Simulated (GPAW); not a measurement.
## BaTiO3: what the settings do to the optical spectrum

How far do the settings move the optical read-outs of BaTiO3?

Method: DFT, PBE, plane-wave PAW (GPAW data sets), scalar-relativistic, RPA, optical limit, in GPAW 26.7.0.

Most raw output is cut from this account.

## Step 1: The starting structure

It takes space group Pm-3m (No. 221, cubic). Conventional cell: a = 4.006 Å, b = 4.006 Å, c = 4.006 Å, α = 90.00°, β = 90.00°, γ = 90.00°. Ba has 12 O at 2.83 Å nearest. Ti has 6 O at 2.00 Å nearest. O has 2 Ti at 2.00 Å and 4 Ba at 2.83 Å nearest. Farther neighbours and most contacts between anions are not listed.

## Step 2: Ground state

First the ground state: is it a metal or has it a gap?

This step: DFT, PBE, plane-wave PAW (GPAW data sets), scalar-relativistic, ground state (GPAW 26.7.0).

Contents of gs.py:

```python
from ase import Atoms
from ase.dft.bandgap import bandgap
from gpaw import GPAW, PW, FermiDirac

atoms = Atoms(['Ba', 'Ti', 'O', 'O', 'O'],
              cell=[[4.006000000000, 0.000000000000, 0.000000000000],
                    [0.000000000000, 4.006000000000, 0.000000000000],
                    [0.000000000000, 0.000000000000, 4.006000000000]],
              scaled_positions=[[0.500000000000, 0.500000000000, 0.500000000000],
                                [0.000000000000, 0.000000000000, 0.000000000000],
                                [0.000000000000, 0.000000000000, 0.500000000000],
                                [0.000000000000, 0.500000000000, 0.000000000000],
                                [0.500000000000, 0.000000000000, 0.000000000000]],
              pbc=[True, True, True])
atoms.calc = GPAW(mode=PW(500), xc='PBE', kpts={'size': (6, 6, 6), 'gamma': True},
                  occupations=FermiDirac(0.05), maxiter=150, txt='gs.txt')
print('energy (eV)', atoms.get_potential_energy())
print('Fermi level (eV)', atoms.calc.get_fermi_level())
print('valence electrons', atoms.calc.get_number_of_electrons())
print('gap (eV)', bandgap(atoms.calc, output=None)[0])
print('direct gap (eV)', bandgap(atoms.calc, direct=True, output=None)[0])
atoms.calc.write('gs.gpw')
```

Launch:

```sh
$ OMP_NUM_THREADS=1 python gs.py
```

Elapsed: 17 s, on 1 thread of Arm Neoverse V2, shared host; peak memory 0.16 GiB.

This step gave:

- energy: -38.19 eV
- Fermi energy: 8.554 eV
- gap on the k-mesh: 1.781 eV
- direct gap on the mesh: 1.916 eV
- electrons: 40

There is a gap, 1.78 eV on this mesh (points off the mesh can give less), so no carriers' term is needed.

## Step 3: Bands for the response

The response needs many more empty bands than the density does.

This step: DFT, PBE, plane-wave PAW (GPAW data sets), scalar-relativistic, bands at fixed density (GPAW 26.7.0).

Contents of nscf.py:

```python
from ase.dft.bandgap import bandgap
from gpaw import GPAW, FermiDirac

calc = GPAW('gs.gpw').fixed_density(kpts={'size': (7, 7, 7), 'gamma': True}, nbands=57, convergence={'bands': 51},
                                    occupations=FermiDirac(0.001), txt='nscf.txt')
print('gap (eV)', bandgap(calc, output=None)[0])
print('direct gap (eV)', bandgap(calc, direct=True, output=None)[0])
print('top band over the Fermi level (eV)', min(calc.get_eigenvalues(kpt=k)[50] for k in range(len(calc.get_ibz_k_points()))) - calc.get_fermi_level())
calc.write('full.gpw', mode='all')
```

Launch:

```sh
$ OMP_NUM_THREADS=1 python nscf.py
```

Run time: 36 s. Hardware: 1 thread; peak memory 0.2 GiB.

Numbers from this step:

- gap on the k-mesh: 1.841 eV

## Step 4: Dielectric function, RPA

Local fields let the induced charge screen the field inside the cell, which as a rule lowers ε, most along directions where the density is uneven.

This step: DFT, PBE, plane-wave PAW (GPAW data sets), scalar-relativistic, RPA, optical limit (GPAW 26.7.0).

Contents of df.py:

```python
from gpaw.response.df import DielectricFunction

df = DielectricFunction('full.gpw', frequencies={'type': 'nonlinear', 'domega0': 0.03, 'omega2': 8},
                        ecut=50,
                        eta=0.15,
                        nbands=51,
                        txt='df.txt')
for direction in ['x']:
    df.get_dielectric_function(xc='RPA', direction=direction, filename=f'df_{direction}.csv')
```

Launch:

```sh
$ OMP_NUM_THREADS=1 python df.py
```

Run time: 8.6 s. Hardware: 1 thread; peak memory 0.35 GiB.

Numbers from this step:

- electronic dielectric constant ε∞, mean over x, y and z (by symmetry where fewer were run): 6.115

Sum at mesh points, not converged in k; values under the direct gap are tails of Lorentzian lines. Table of Im ε, E ∥ x by photon energy; read off at these points:

| photon energy (eV) | Im ε, E ∥ x |
| --- | --- |
| 0.000 | 0 |
| 0.250 | 0.0181 |
| 0.500 | 0.0375 |
| 0.750 | 0.0601 |
| 1.000 | 0.0886 |
| 1.250 | 0.129 |
| 1.500 | 0.199 |
| 1.750 | 0.382 |
| 2.000 | 0.858 |
| 2.250 | 1.06 |
| 2.500 | 1.67 |
| 2.750 | 2.36 |
| 3.000 | 3.22 |
| 3.250 | 4.51 |
| 3.500 | 5.37 |
| 3.750 | 5.14 |
| 4.000 | 7.33 |
| 4.068 | 7.63 |
| 4.250 | 6.96 |
| 4.500 | 5.98 |
| 4.750 | 3.99 |
| 5.000 | 3.79 |
| 5.250 | 3.48 |
| 5.500 | 2.45 |
| 5.750 | 2.74 |
| 6.000 | 3.28 |
| 6.250 | 3.42 |
| 6.500 | 3.18 |
| 6.750 | 3.45 |
| 7.000 | 4.69 |
| 7.097 | 4.99 |
| 7.250 | 4.41 |
| 7.500 | 4.10 |
| 7.750 | 3.80 |
| 7.966 | 4.70 |
| 8.000 | 4.63 |
| 8.250 | 3.95 |
| 8.500 | 4.22 |
| 8.641 | 4.72 |
| 8.750 | 4.59 |
| 9.000 | 3.94 |
| 9.250 | 4.21 |
| 9.500 | 3.89 |
| 9.750 | 3.53 |
| 10.000 | 3.72 |
| 10.250 | 3.92 |
| 10.500 | 3.46 |
| 10.750 | 2.84 |
| 11.000 | 2.63 |
| 11.250 | 2.46 |
| 11.500 | 2.22 |
| 11.750 | 2.10 |
| 12.000 | 1.85 |
| 12.250 | 1.44 |
| 12.500 | 1.29 |
| 12.750 | 1.19 |
| 13.000 | 0.910 |
| 13.250 | 0.944 |
| 13.500 | 0.684 |
| 13.750 | 0.608 |

## Step 5: Scissors of 0.4 eV

A scissors shift moves all empty bands up rigidly, as a cheap stand-in for the quasiparticle correction.

df.py: that of step 4 with these lines changed.

```diff
@@ -6,2 +6,3 @@
                         nbands=51,
+                        eshift=0.4,
                         txt='df.txt')
```

Launch:

```sh
$ OMP_NUM_THREADS=1 python df.py
```

Wall time 8.4 s (1 thread); peak memory 0.35 GiB.

This step gave:

| Property | Result |
| --- | --- |
| electronic dielectric constant ε∞, mean over x, y and z (by symmetry where fewer were run) | 5.767 |

The runs together. The Im ε by photon energy; read off at these points:

| photon energy (eV) | base run | scissors of 0.4 eV |
| --- | --- | --- |
| 0.000 | 0 | 0 |
| 0.250 | 0.0181 | 0.0131 |
| 0.500 | 0.0375 | 0.0268 |
| 0.750 | 0.0601 | 0.0421 |
| 1.000 | 0.0886 | 0.0601 |
| 1.250 | 0.129 | 0.0827 |
| 1.500 | 0.199 | 0.113 |
| 1.750 | 0.382 | 0.161 |
| 2.000 | 0.858 | 0.256 |
| 2.250 | 1.06 | 0.561 |
| 2.500 | 1.67 | 1.01 |
| 2.750 | 2.36 | 1.35 |
| 3.000 | 3.22 | 2.00 |
| 3.250 | 4.51 | 2.80 |
| 3.500 | 5.37 | 3.63 |
| 3.750 | 5.14 | 5.22 |
| 4.000 | 7.33 | 4.98 |
| 4.068 | 7.63 | 4.89 |
| 4.250 | 6.96 | 5.84 |
| 4.500 | 5.98 | 7.58 |
| 4.750 | 3.99 | 6.76 |
| 5.000 | 3.79 | 5.27 |
| 5.250 | 3.48 | 3.52 |
| 5.500 | 2.45 | 3.86 |
| 5.750 | 2.74 | 2.90 |
| 6.000 | 3.28 | 2.62 |
| 6.250 | 3.42 | 2.79 |
| 6.500 | 3.18 | 3.29 |
| 6.750 | 3.45 | 3.47 |
| 7.000 | 4.69 | 3.10 |
| 7.097 | 4.99 | 3.24 |
| 7.250 | 4.41 | 3.88 |
| 7.500 | 4.10 | 4.98 |
| 7.750 | 3.80 | 4.21 |
| 7.966 | 4.70 | 3.93 |
| 8.000 | 4.63 | 3.85 |
| 8.250 | 3.95 | 4.16 |
| 8.500 | 4.22 | 4.21 |
| 8.641 | 4.72 | 3.95 |
| 8.750 | 4.59 | 3.94 |
| 9.000 | 3.94 | 4.63 |
| 9.250 | 4.21 | 4.27 |
| 9.500 | 3.89 | 4.02 |
| 9.750 | 3.53 | 4.17 |
| 10.000 | 3.72 | 3.66 |
| 10.250 | 3.92 | 3.58 |
| 10.500 | 3.46 | 3.90 |
| 10.750 | 2.84 | 3.73 |
| 11.000 | 2.63 | 3.18 |
| 11.250 | 2.46 | 2.76 |
| 11.500 | 2.22 | 2.55 |
| 11.750 | 2.10 | 2.29 |
| 12.000 | 1.85 | 2.21 |
| 12.250 | 1.44 | 2.05 |
| 12.500 | 1.29 | 1.70 |
| 12.750 | 1.19 | 1.29 |
| 13.000 | 0.910 | 1.37 |
| 13.250 | 0.944 | 1.01 |
| 13.500 | 0.684 | 0.970 |
| 13.750 | 0.608 | 0.819 |

ε∞ goes from 6.11 to 5.77, at about the same cost with the bands' step included (this step alone took 8.4 s, against 8.6 s).

## Step 6: Scissors of 0.8 eV

The gap is opened by hand; the transitions move up and the static response falls.

df.py: that of step 5 with these lines changed.

```diff
@@ -6,3 +6,3 @@
                         nbands=51,
-                        eshift=0.4,
+                        eshift=0.8,
                         txt='df.txt')
```

Launch:

```sh
$ OMP_NUM_THREADS=1 python df.py
```

Run time: 8.6 s. Hardware: 1 thread; peak memory 0.35 GiB.

Read-outs, printed or worked out from the files:

* electronic dielectric constant ε∞, mean over x, y and z (by symmetry where fewer were run): 5.474

The runs together. Im ε against photon energy; read off at these points:

| photon energy (eV) | base run | scissors of 0.8 eV |
| --- | --- | --- |
| 0.00 | 0 | 0 |
| 0.50 | 0.0375 | 0.0202 |
| 1.00 | 0.0886 | 0.0438 |
| 1.50 | 0.199 | 0.0770 |
| 2.00 | 0.858 | 0.137 |
| 2.50 | 1.67 | 0.339 |
| 3.00 | 3.22 | 1.02 |
| 3.50 | 5.37 | 2.22 |
| 4.00 | 7.33 | 4.19 |
| 4.07 | 7.63 | 4.68 |
| 4.50 | 5.98 | 4.98 |
| 4.89 | 3.47 | 7.62 |
| 5.00 | 3.79 | 7.16 |
| 5.50 | 2.45 | 4.42 |
| 6.00 | 3.28 | 3.71 |
| 6.50 | 3.18 | 2.78 |
| 7.00 | 4.69 | 3.36 |
| 7.10 | 4.99 | 3.47 |
| 7.50 | 4.10 | 3.26 |
| 7.91 | 4.51 | 4.97 |
| 8.00 | 4.63 | 4.62 |
| 8.50 | 4.22 | 3.76 |
| 8.64 | 4.72 | 4.10 |
| 9.00 | 3.94 | 3.96 |
| 9.50 | 3.89 | 4.70 |
| 10.00 | 3.72 | 4.20 |
| 10.50 | 3.46 | 3.54 |
| 11.00 | 2.63 | 3.96 |
| 11.50 | 2.22 | 2.93 |
| 12.00 | 1.85 | 2.51 |
| 12.50 | 1.29 | 2.14 |
| 13.00 | 0.910 | 1.54 |
| 13.50 | 0.684 | 1.29 |

ε∞ goes from 6.11 to 5.47, at about the same cost with the bands' step included (this step alone took 8.6 s, against 8.6 s).

## Step 7: Scissors of 1.2 eV

df.py: that of step 6 with these lines changed.

```diff
@@ -6,3 +6,3 @@
                         nbands=51,
-                        eshift=0.8,
+                        eshift=1.2,
                         txt='df.txt')
```

Launch:

```sh
$ OMP_NUM_THREADS=1 python df.py
```

The job ended after 8.4 s (1 thread; peak memory 0.35 GiB).

This step gave:

- electronic dielectric constant ε∞, mean over x, y and z (by symmetry where fewer were run): 5.222

The runs together. The Im ε by photon energy; read off at these points:

| photon energy (eV) | base run | scissors of 1.2 eV |
| --- | --- | --- |
| 0.000 | 0 | 0 |
| 0.250 | 0.0181 | 0.00771 |
| 0.500 | 0.0375 | 0.0157 |
| 0.750 | 0.0601 | 0.0241 |
| 1.000 | 0.0886 | 0.0334 |
| 1.250 | 0.129 | 0.0440 |
| 1.500 | 0.199 | 0.0565 |
| 1.750 | 0.382 | 0.0718 |
| 2.000 | 0.858 | 0.0915 |
| 2.250 | 1.06 | 0.119 |
| 2.500 | 1.67 | 0.161 |
| 2.750 | 2.36 | 0.240 |
| 3.000 | 3.22 | 0.477 |
| 3.250 | 4.51 | 0.967 |
| 3.500 | 5.37 | 1.21 |
| 3.750 | 5.14 | 1.85 |
| 4.000 | 7.33 | 2.59 |
| 4.068 | 7.63 | 2.89 |
| 4.250 | 6.96 | 3.41 |
| 4.500 | 5.98 | 4.92 |
| 4.750 | 3.99 | 5.20 |
| 5.000 | 3.79 | 5.46 |
| 5.250 | 3.48 | 7.60 |
| 5.500 | 2.45 | 6.88 |
| 5.750 | 2.74 | 5.65 |
| 6.000 | 3.28 | 3.71 |
| 6.250 | 3.42 | 3.87 |
| 6.500 | 3.18 | 3.20 |
| 6.750 | 3.45 | 2.51 |
| 7.000 | 4.69 | 2.74 |
| 7.097 | 4.99 | 2.93 |
| 7.250 | 4.41 | 3.33 |
| 7.500 | 4.10 | 3.47 |
| 7.750 | 3.80 | 3.13 |
| 7.966 | 4.70 | 3.51 |
| 8.000 | 4.63 | 3.66 |
| 8.250 | 3.95 | 4.92 |
| 8.500 | 4.22 | 4.28 |
| 8.641 | 4.72 | 4.15 |
| 8.750 | 4.59 | 3.97 |
| 9.000 | 3.94 | 3.94 |
| 9.250 | 4.21 | 4.44 |
| 9.500 | 3.89 | 3.96 |
| 9.750 | 3.53 | 4.46 |
| 10.000 | 3.72 | 4.43 |
| 10.250 | 3.92 | 3.96 |
| 10.500 | 3.46 | 4.19 |
| 10.750 | 2.84 | 3.78 |
| 11.000 | 2.63 | 3.56 |
| 11.250 | 2.46 | 3.80 |
| 11.500 | 2.22 | 3.83 |
| 11.750 | 2.10 | 3.32 |
| 12.000 | 1.85 | 2.80 |
| 12.250 | 1.44 | 2.59 |
| 12.500 | 1.29 | 2.37 |
| 12.750 | 1.19 | 2.23 |
| 13.000 | 0.910 | 2.08 |
| 13.250 | 0.944 | 1.79 |
| 13.500 | 0.684 | 1.36 |
| 13.750 | 0.608 | 1.33 |

ε∞ goes from 6.11 to 5.22, at about the same cost with the bands' step included (this step alone took 8.4 s, against 8.6 s).

## Step 8: Scissors of 1.6 eV

df.py: that of step 7 with these lines changed.

```diff
@@ -6,3 +6,3 @@
                         nbands=51,
-                        eshift=1.2,
+                        eshift=1.6,
                         txt='df.txt')
```

Launch:

```sh
$ OMP_NUM_THREADS=1 python df.py
```

The job ended after 8.6 s (1 thread; peak memory 0.35 GiB).

Numbers from this step:

| Item | Value |
| --- | --- |
| electronic dielectric constant ε∞, mean over x, y and z (by symmetry where fewer were run) | 5.001 |

The runs together. Im ε against photon energy; read off at these points:

| photon energy (eV) | base run | scissors of 1.6 eV |
| --- | --- | --- |
| 0.00 | 0 | 0 |
| 0.50 | 0.0375 | 0.0125 |
| 1.00 | 0.0886 | 0.0263 |
| 1.50 | 0.199 | 0.0434 |
| 2.00 | 0.858 | 0.0670 |
| 2.50 | 1.67 | 0.105 |
| 3.00 | 3.22 | 0.189 |
| 3.50 | 5.37 | 0.677 |
| 4.00 | 7.33 | 1.50 |
| 4.07 | 7.63 | 1.62 |
| 4.50 | 5.98 | 2.99 |
| 5.00 | 3.79 | 5.42 |
| 5.50 | 2.45 | 6.36 |
| 5.66 | 2.75 | 7.65 |
| 6.00 | 3.28 | 6.63 |
| 6.50 | 3.18 | 3.51 |
| 7.00 | 4.69 | 2.67 |
| 7.10 | 4.99 | 2.46 |
| 7.50 | 4.10 | 2.94 |
| 8.00 | 4.63 | 3.40 |
| 8.50 | 4.22 | 4.10 |
| 8.64 | 4.72 | 4.90 |
| 8.70 | 4.72 | 4.98 |
| 9.00 | 3.94 | 4.18 |
| 9.50 | 3.89 | 4.44 |
| 10.00 | 3.72 | 3.96 |
| 10.50 | 3.46 | 4.14 |
| 11.00 | 2.63 | 4.10 |
| 11.50 | 2.22 | 3.61 |
| 12.00 | 1.85 | 3.66 |
| 12.50 | 1.29 | 2.75 |
| 13.00 | 0.910 | 2.23 |
| 13.50 | 0.684 | 2.00 |

ε∞ goes from 6.11 to 5.00, at about the same cost with the bands' step included (this step alone took 8.6 s, against 8.6 s).

## Step 9: Scissors of 2 eV

df.py: that of step 8 with these lines changed.

```diff
@@ -6,3 +6,3 @@
                         nbands=51,
-                        eshift=1.6,
+                        eshift=2.0,
                         txt='df.txt')
```

Launch:

```sh
$ OMP_NUM_THREADS=1 python df.py
```

It took 8.8 s on 1 thread; peak memory 0.35 GiB.

Numbers from this step:

```
electronic dielectric constant ε∞, mean over x, y and z (by symmetry where fewer were run) : 4.808
```

The runs together. The Im ε by photon energy; read off at these points:

| photon energy (eV) | base run | scissors of 2 eV |
| --- | --- | --- |
| 0.00 | 0 | 0 |
| 0.50 | 0.0375 | 0.0102 |
| 1.00 | 0.0886 | 0.0213 |
| 1.50 | 0.199 | 0.0344 |
| 2.00 | 0.858 | 0.0516 |
| 2.50 | 1.67 | 0.0766 |
| 3.00 | 3.22 | 0.119 |
| 3.50 | 5.37 | 0.225 |
| 4.00 | 7.33 | 0.881 |
| 4.07 | 7.63 | 1.00 |
| 4.50 | 5.98 | 1.70 |
| 5.00 | 3.79 | 3.25 |
| 5.50 | 2.45 | 5.38 |
| 6.00 | 3.28 | 7.35 |
| 6.07 | 3.31 | 7.66 |
| 6.50 | 3.18 | 6.02 |
| 7.00 | 4.69 | 3.81 |
| 7.10 | 4.99 | 3.88 |
| 7.50 | 4.10 | 2.46 |
| 8.00 | 4.63 | 3.27 |
| 8.50 | 4.22 | 3.20 |
| 8.64 | 4.72 | 3.13 |
| 9.00 | 3.94 | 4.70 |
| 9.09 | 3.99 | 4.99 |
| 9.50 | 3.89 | 4.09 |
| 10.00 | 3.72 | 4.61 |
| 10.50 | 3.46 | 4.24 |
| 11.00 | 2.63 | 3.96 |
| 11.50 | 2.22 | 3.90 |
| 12.00 | 1.85 | 3.73 |
| 12.50 | 1.29 | 3.46 |
| 13.00 | 0.910 | 2.64 |
| 13.50 | 0.684 | 2.23 |

ε∞ goes from 6.11 to 4.81, at about the same cost with the bands' step included (this step alone took 8.8 s, against 8.6 s).

## Step 10: The ladder

Times include the step that made the bands; memory is that of the last step alone.

Times are for 1 thread of Arm Neoverse V2, shared host. The series side by side:

| no. | run | electronic dielectric constant ε∞, mean over x, y and z (by symmetry where fewer were run) | time | memory (GiB) |
| --- | --- | --- | --- | --- |
| 1 | dielectric function, RPA | 6.115 | 45 s | 0.35 |
| 2 | scissors of 0.4 eV | 5.767 | 45 s | 0.35 |
| 3 | scissors of 0.8 eV | 5.474 | 45 s | 0.35 |
| 4 | scissors of 1.2 eV | 5.222 | 45 s | 0.35 |
| 5 | scissors of 1.6 eV | 5.001 | 45 s | 0.35 |
| 6 | scissors of 2 eV | 4.808 | 45 s | 0.35 |

## Step 11: What came out

```yaml
electronic_dielectric_constant_eps_infinity_mean_over_x_y_and_z_by_symmetry_where_fewer_were_run_rpa: 6.11
```

In words: ε∞ moves most in “scissors of 2 eV” (-21 %), “scissors of 1.6 eV” (-18 %) and “scissors of 1.2 eV” (-15 %). On the mesh the gap is 1.84 eV and the least direct gap 1.92 eV, so on this mesh the band edges lie at different points. Across the runs of step 10 the electronic dielectric constant ε∞, mean over x, y and z (by symmetry where fewer were run) runs from 4.81 (scissors of 2 eV) to 6.11 (dielectric function, RPA). Excitons and phonon-assisted transitions are missing; PBE gaps are as a rule too small, which pulls the onset down and ε∞ up. Spin-orbit coupling is left out although heavy atoms are present. In this version of GPAW the matrix elements of the optical limit are incomplete, which can lower ε − 1 by up to a tenth where first-row anions or d states rule, and shift it by more in d metals. In the base run the sum runs over mesh points 0.22 Å⁻¹ apart with no interpolation, so peaks are partly noise of the mesh and static values carry its error.

[Machine, clock and banner lines and Python warnings are left out of the logs.]

[Logs are printed without paths, hosts, clocks, repeated set-up lines and the standing remarks that a program may print on its own settings, such as how far it seeks lower states.]

[Hosts, paths, dates, database ids (printed as entryN), source tags and the programs' standing remarks are cut or masked in the printed files.]
